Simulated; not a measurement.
# Angle-resolved view of the (210) face of CsCl-type CaCd (slab Ca6Cd5), part 2 of 2

Aim: the bands that angle-resolved photoemission would see on the (210) face of CsCl-type CaCd (slab Ca6Cd5), and the vacuum level.

DFT, PBEsol, plane-wave PAW, default files, scalar-relativistic (the session's first sound run).

So far: The starting structure; Layer-resolved bands, DOS and potential.

## 2. Layer-resolved bands, DOS and potential (continued)

How the area divides among the shells (%):

```
 shell  21.2 eV  100 eV  600 eV  1486.7 eV  5950 eV
 Ca 4s      1.2     1.2     0.5        0.7      2.1
 Ca 3p      0.0    67.5    30.2       24.4     21.9
 Cd 5s      0.1     0.9     0.9        1.7      9.0
 Cd 4d     76.9    23.7    68.0       72.9     66.3
Ca 3d*     21.1     6.6     0.2        0.1      0.0
```

Cross sections used, in Mb an electron:

```
 shell  21.2 eV  100 eV  600 eV  1486.7 eV  5950 eV
 Ca 4s    0.084   0.018  9.9e-4     1.7e-4   6.9e-6
 Ca 3p        -    0.22   0.012     0.0011   1.5e-5
 Cd 5s   0.0084   0.020  0.0017     3.6e-4   2.6e-5
 Cd 4d     0.96   0.086   0.022     0.0026   3.2e-5
Ca 3d*      3.3    0.23  9.2e-4     3.2e-5   9.2e-8
```

Regions along c: top from 12.2 to 18.8 Å, middle from 9.3 to 12.2 Å. The top region's edge passes close to a layer, so the weights are only a guide.

States with weight above 0.08 nearest the zero at X of the zone, within the window kept, -6.0 to 2.6 eV (levels that the program groups as degenerate share a row):

```
E (eV)  weight, total  weight, top  weight, middle
 -0.70           1.00         0.15            0.69
 -0.67           1.00         0.36            0.27
 -0.48           1.00         0.41            0.18
 -0.44           1.00         0.34            0.32
 -0.21           1.00         0.35            0.30
  0.18           1.00         0.32            0.37
  0.38           1.00         0.45            0.11
  0.44           1.00         0.40            0.20
  0.76           1.00         0.46            0.07
  1.34           1.00         0.35            0.29
```

States with weight above 0.08 nearest the zero at Γ of the zone, within the window kept, -6.0 to 2.6 eV (levels that the program groups as degenerate share a row):

```
E (eV)  weight, total  weight, top  weight, middle
 -1.38           1.00         0.34            0.31
 -1.03           1.00         0.41            0.17
 -0.57           1.00         0.39            0.22
  0.17           1.00         0.41            0.17
  0.62           1.00         0.38            0.23
  0.66           1.00         0.36            0.28
  1.06           1.00         0.39            0.19
  1.21           1.00         0.46            0.08
  1.31           1.00         0.43            0.14
  1.33           1.00         0.27            0.47
```

States with weight above 0.08 nearest the zero at Y of the zone, within the window kept, -6.0 to 2.6 eV (levels that the program groups as degenerate share a row):

```
E (eV)  weight, total  weight, top  weight, middle
 -1.25           1.00         0.37            0.26
 -0.83           1.00         0.25            0.50
 -0.53           1.00         0.37            0.26
 -0.32           1.00         0.37            0.26
 -0.09           1.00         0.41            0.17
  0.07           1.00         0.43            0.14
  0.45           1.00         0.42            0.15
  0.83           1.00         0.46            0.07
  0.96           1.00         0.37            0.27
  1.06           1.00         0.39            0.21
```

States with weight above 0.08 nearest the zero at S of the zone, within the window kept, -6.0 to 2.6 eV (levels that the program groups as degenerate share a row):

```
E (eV)  weight, total  weight, top  weight, middle
 -1.11           1.00         0.39            0.23
 -0.92           1.00         0.45            0.10
 -0.54           1.00         0.28            0.44
 -0.51           1.00         0.28            0.45
 -0.24           1.00         0.34            0.32
  0.08           1.00         0.41            0.18
  0.13           1.00         0.36            0.28
  0.76           1.00         0.46            0.07
  1.04           1.00         0.38            0.24
  1.04           1.00         0.39            0.23
```

The largest force component on a free atom is 0.011 eV/Å, so the atoms are at rest for these settings too. At the Fermi level the DOS is 7.04 states/eV a cell.

## 3. With spin–orbit coupling

This step: DFT, PBEsol, plane-wave PAW, default files, with spin-orbit coupling.

Spin–orbit coupling splits and shifts levels of heavy atoms, so the bands are solved again with spinors.

The input, input.yaml:

```yaml
crystal:
  lattice:
    - [3.80926031, 0.0, 0.0]
    - [0.0, 8.5177649972, 0.0]
    - [0.0, 0.0, 21.5177649972]
  atoms:
    - { symbol: Ca, position: [1.0, 0.2990869814, 0.6896718626] }
    - { symbol: Cd, position: [0.5, 0.0097838705, 0.6494781945] }
    - { symbol: Ca, position: [1.0, 0.7077336255, 0.6176199318] }
    - { symbol: Cd, position: [0.5, 0.408760851, 0.579169607] }
    - { symbol: Ca, position: [1.0, 0.108760851, 0.539584804] }
    - { symbol: Cd, position: [0.5, 0.808760851, 0.5] }
    - { symbol: Ca, position: [1.0, 0.508760851, 0.460415196] }
    - { symbol: Cd, position: [0.5, 0.208760851, 0.420830393] }
    - { symbol: Ca, position: [1.0, 0.9097880765, 0.3823800682] }
    - { symbol: Cd, position: [0.5, 0.6077378315, 0.3505218055] }
    - { symbol: Ca, position: [1.0, 0.3184347206, 0.3103281374] }
kpoints:
  mp_grid: { grid: [10, 6, 1] }
  band_path:
    path:
      - [0.5, 0.0, 0.0]
      - [0.0, 0.0, 0.0]
      - [0.0, 0.5, 0.0]
      - [0.5, 0.5, 0.0]
      - [0.5, 0.0, 0.0]
    npoints: 15
scf:
  occupations: { method: fermi_dirac, width: 0.05 }
  n_extra_bands: 40
hamiltonian:
  xc: pbesol
  pseudopotentials: { kind: paw_fr }
output:
  forces: true
  write_potential: true
  volumetric_format: []
  fatbands: true
magnetization:
  noncollinear: true
  spin_orbit: true
```

Command:

```console
$ dft run input.yaml --threads 8 --pin off --max-ram 20480MiB --backend cpu --events-out ev --progress --plain --runs-dir out
```

It took 6.9 min on 8 threads of Intel Xeon at 2.60GHz (Ice Lake), shared host; peak memory 15 GiB; 54 min of CPU time.

Numbers from this step:

```yaml
free_energy: -51697.1052 eV
energy_at_zero_smearing: -51697.0766 eV
smearing_term_ts: 0.05726 eV
work_function_upper_face: 2.876 eV
work_function_lower_face: 2.876 eV
```

The electronic bands at the labelled points (eV, zero at the Fermi level; # counts the bands kept):

```
          point    #21    #22    #23    #24    #25    #26   #27   #28
              X  -0.41  -0.41  -0.21  -0.21   0.17   0.17  0.38  0.38
0.47 of the way  -0.16  -0.16   0.35   0.35   0.38   0.38  0.71  0.71
              Γ   0.17   0.17   0.62   0.62   0.65   0.65  1.06  1.06
0.53 of the way   0.14   0.14   0.34   0.34   0.58   0.58  0.81  0.81
              Y  -0.09  -0.09   0.07   0.07   0.45   0.45  0.83  0.83
0.53 of the way   0.07   0.07   0.15   0.15   0.34   0.34  0.38  0.38
              S  -0.47  -0.47  -0.23  -0.23   0.08   0.08  0.13  0.13
0.53 of the way  -0.30  -0.30  -0.24  -0.24  -0.12  -0.12  0.37  0.37
              X  -0.41  -0.41  -0.21  -0.21   0.17   0.17  0.38  0.38
```

The two runs compared:

```
                      quantity  this run  base run  difference
work function, upper face (eV)    2.8757    2.8768    -0.00110
work function, lower face (eV)    2.8757    2.8768    -0.00110
```

Of the bands kept, 6 cross the Fermi level on this path (spinor bands, one electron each).

## 4. With LDA

This step: DFT, LDA, plane-wave PAW, default files, scalar-relativistic.

The run is repeated with LDA on the same cell, to see how much the levels hang on the functional.

Changes to input.yaml since step 3:

```diff
@@ -19,16 +19,8 @@
   mp_grid: { grid: [10, 6, 1] }
-  band_path:
-    path:
-      - [0.5, 0.0, 0.0]
-      - [0.0, 0.0, 0.0]
-      - [0.0, 0.5, 0.0]
-      - [0.5, 0.5, 0.0]
-      - [0.5, 0.0, 0.0]
-    npoints: 15
 scf:
   occupations: { method: fermi_dirac, width: 0.05 }
-  n_extra_bands: 40
+  n_extra_bands: 20
 hamiltonian:
-  xc: pbesol
-  pseudopotentials: { kind: paw_fr }
+  xc: lda
+  pseudopotentials: { kind: paw }
 output:
@@ -37,5 +29,18 @@
   volumetric_format: []
-  fatbands: true
-magnetization:
-  noncollinear: true
-  spin_orbit: true
+  eigenstates:
+    kpoints:
+      - [0.5, 0.0, 0.0]
+      - [0.45833333, 0.0, 0.0]
+      - [0.41666667, 0.0, 0.0]
+      - [0.375, 0.0, 0.0]
+      - [0.33333333, 0.0, 0.0]
+      - [0.29166667, 0.0, 0.0]
+      # [... 28 more points ...]
+      - [0.5, 0.16666667, 0.0]
+      - [0.5, 0.08333333, 0.0]
+    e_range: [-8.0, 4.0]
+    unfold:
+      supercell_matrix: [[1, 0, 0], [0, 1, 0], [0, 0, 1]]
+      layers:
+        axis: 3
+        edges: [0.124435, 0.430727, 0.430827, 0.569172, 0.569272, 0.875564]
```

Wall time 23 s (8 threads); peak memory 3.2 GiB.

Numbers from this step:

```
free energy               : -51226.1143 eV
energy at zero smearing   : -51226.0860 eV
smearing term TS          : 0.05665 eV
Fermi energy              : 2.350 eV
work function, upper face : 3.023 eV
work function, lower face : 3.023 eV
```

A(k,E), total over k along the path and E. Zero: Fermi level.

Values in eV⁻¹, 12 rows by 16 columns, each cell a mean:
```
8.2 8.5 9.2 9.4 9.4 9.1 9.3 9.4 9.2 8.3 9.1 9.2 8.4 8.4 8.7 8.1
6.9 6.3 5.7 7.9 9.5 9.8 8.2 7.3 7.5 8.3 5.8 5.8 6.9 6.4 6.7 7.0
3.8 3.9 6.2 5.3 3.9 3.7 4.5 4.5 4.1 4.6 6.7 4.6 3.0 3.7 3.7 3.8
5.8 5.8 4.3 2.2 1.5 1.6 2.1 3.6 4.4 4.3 4.8 6.6 5.5 4.6 5.2 5.3
1.6 2.4 2.7 2.5 2.3 2.2 2.3 2.1 2.2 1.6 1.3 2.0 3.6 3.5 2.6 2.1
2.0 0.6 0.2 1.4 2.2 2.2 2.0 1.2 1.1 1.1 0.7 0.9 1.8 2.1 2.1 2.3
3.2 3.2 1.7 0.2 0.2 0.2 0.3 0.9 1.1 1.0 1.1 0.8 1.9 2.3 3.0 3.3
1.6 1.4 2.1 3.1 3.1 3.0 2.1 0.7 0.3 0.9 1.9 2.5 2.6 2.0 1.5 1.4
0.1 0.9 1.4 1.1 1.0 1.2 1.9 2.1 2.1 1.8 2.4 1.5 0.1 0.1 0.1 0.1
0.0 0.0 0.6 1.1 1.0 0.8 1.1 1.9 2.2 1.8 0.2 0.0 0.0 0.0 0.0 0.0
0.0 0.0 0.0 0.1 0.4 0.8 0.3 0.1 0.1 0.0 0.0 0.0 0.0 0.0 0.0 0.0
0.0 0.0 0.0 0.0 0.0 0.0 0.0 0.0 0.0 0.0 0.0 0.0 0.0 0.0 0.0 0.0
```
Columns: k along the path (Å⁻¹) from 0 to 2.39 (not evenly spaced); rows upwards: E (eV) from -7.7 to 2.76.

Peaks of A(k,E) at the labelled points: for each region the eleven nearest the zero at most, each over 6 % of that point's highest, and the highest may be left out; weight and spread sum the levels within three half widths or 0.3 eV, so near peaks share levels. Peaks of the spectral function, the first 40 of 132 rows:

```
point  weight on  E (eV)  A (1/eV)  weight near the peak  rms spread of levels (eV)
    X      total   -1.48      6.55                     1                          0
    X      total   -0.66     12.46                     4                       0.12
    X      total   -0.44     11.79                     5                      0.178
    X      total    -0.2     7.241                     3                      0.114
    X      total    0.18       7.3                     3                      0.109
    X      total     0.4     11.53                     3                      0.109
    X      total    0.76     6.783                     1                          0
    X      total     1.4      13.1                     5                       0.14
    X      total    1.66     16.41                     5                       0.13
    X      total    1.98     9.127                     4                       0.17
    X      total    2.08     10.21                     4                      0.128
    X        top   -1.48     2.821                 0.434                          0
    X        top   -0.66     3.414                 1.266                      0.114
    X        top   -0.44     4.388                 1.612                       0.17
    X        top    -0.2     2.516                 1.093                      0.113
    X        top    0.18     2.378                 1.164                      0.103
    X        top     0.4     4.871                 1.164                      0.103
    X        top    0.76     3.094                 0.462                          0
    X        top     1.4      5.51                 1.977                      0.138
    X        top    1.66     6.526                 2.075                      0.133
    X        top       2     3.312                 1.548                      0.177
    X        top    2.08     3.804                 1.364                      0.121
    X     middle   -1.48     0.906                 0.132                          0
    X     middle   -0.68     5.904                 1.466                      0.119
    X     middle   -0.42     3.182                 1.774                      0.185
    X     middle    -0.2     2.208                 0.812                      0.114
    X     middle    0.18     2.541                 0.671                      0.117
    X     middle    0.42     1.813                 0.671                      0.117
    X     middle    0.76     0.592                 0.075                          0
    X     middle    1.32     2.298                 0.574                      0.056
    X     middle    1.42     2.107                 1.134                      0.155
    X     middle    1.66     3.332                 0.842                      0.117
    X     middle    1.98     2.502                 0.898                      0.132
    Γ      total   -1.82     6.584                     1                          0
    Γ      total   -1.36     6.655                     1                          0
    Γ      total   -1.04     6.677                     1                          0
    Γ      total   -0.56     6.349                     1                          0
    Γ      total     0.2     6.561                     1                          0
    Γ      total    0.64     12.66                     2                      0.008
    Γ      total    1.04     8.134                     4                        0.1
```

The planar mean, electrostatic potential oscillates, so the rows of the table below give means over windows of 1 Å about each position, cut where the curve ends. Its maxima inside the range that stand out by 2 % of the span (Å: eV): 7.3: -4.01, 9.1: -3.39, 10.8: -3.21, 12.4: -3.39, 14.2: -4.01. Its minima: 7.0: -4.19, 8.2: -5.30, 9.9: -4.37, 11.7: -4.37, 13.3: -5.30, 14.5: -4.19.

From the Fermi level. Table of planar mean, electrostatic potential by z; means over each step:

z (Å), planar mean, electrostatic potential (eV) and a bar from the least value:
```
        0       3.02 ##############################
        1       3.02 ##############################
        2       3.02 ##############################
        3       3.01 ##############################
        4       2.95 ##############################
        5       2.53 ############################
        6       0.07 ###################
        7      -3.85 ####
        8      -4.84 
        9      -3.80 ####
       10      -4.09 ###
       11      -3.63 #####
       12      -3.91 ####
       13      -4.54 #
       14      -4.34 ##
       15      -2.46 #########
       16       1.77 #########################
       17       2.82 #############################
       18       2.99 ##############################
       19       3.02 ##############################
       20       3.02 ##############################
       21       3.02 ##############################
```

Levels are drawn here with a half width of 0.05 eV, so heights of A(k,E) don't compare between steps with other widths.

Side by side:

```
                      quantity  this run  base run  difference
work function, upper face (eV)    3.0235    2.8768       0.147
work function, lower face (eV)    3.0235    2.8768       0.147
```

The two runs differ clearly in the work function, upper face: 3.02 eV against 2.88 eV.

## 5. What came out

| Property | Result |
| --- | --- |
| work function | 2.88 eV |
| Cd 4d centre of the filled part above −10 eV, from the plotted curve, middle | -8.44 eV |

The Fermi level of the (210) face of CsCl-type CaCd (slab Ca6Cd5) lies 2.88 eV below the vacuum. These regions are too coarse for a count of the upper face's surface states. At 21.2 eV the valence spectrum has its highest listed peak within 10.8 eV at 8.6 eV (Cd 4d). At 1486.7 eV the valence spectrum has its highest listed peak within 13 eV at 8.5 eV (Cd 4d). The shell named is the one with most of the intensity, cross sections included, not always the one with most states there. With spin-orbit coupling on, the work function stays within 0.02 eV. With LDA, the work function moves from 2.88 to 3.02 eV. The structure comes from a computed Materials Project entry, not from a measurement. Semilocal functionals put filled localised shells such as Cd 4d too near the top of the filled states. Small or evenly spaced maxima in the DOS and spectra can be ripples of the k-mesh or the slab's few quantum-well levels. The slab's own atoms span 8.2 Å, so bulk bands appear as a few quantum-well levels, and states of the two faces can mix.

[Logs are printed without paths, hosts, clocks, repeated set-up lines and the standing remarks that a program may print on its own settings, such as how far it seeks lower states.]

[Hosts, paths, dates, database ids (printed as entryN), source tags and the programs' standing remarks are cut or masked in the printed files.]

[Maps of the electrostatic potential energy from the program leave out the sawtooth potential of an applied field or a dipole correction, so their vacuum need not be flat; work functions include it.]
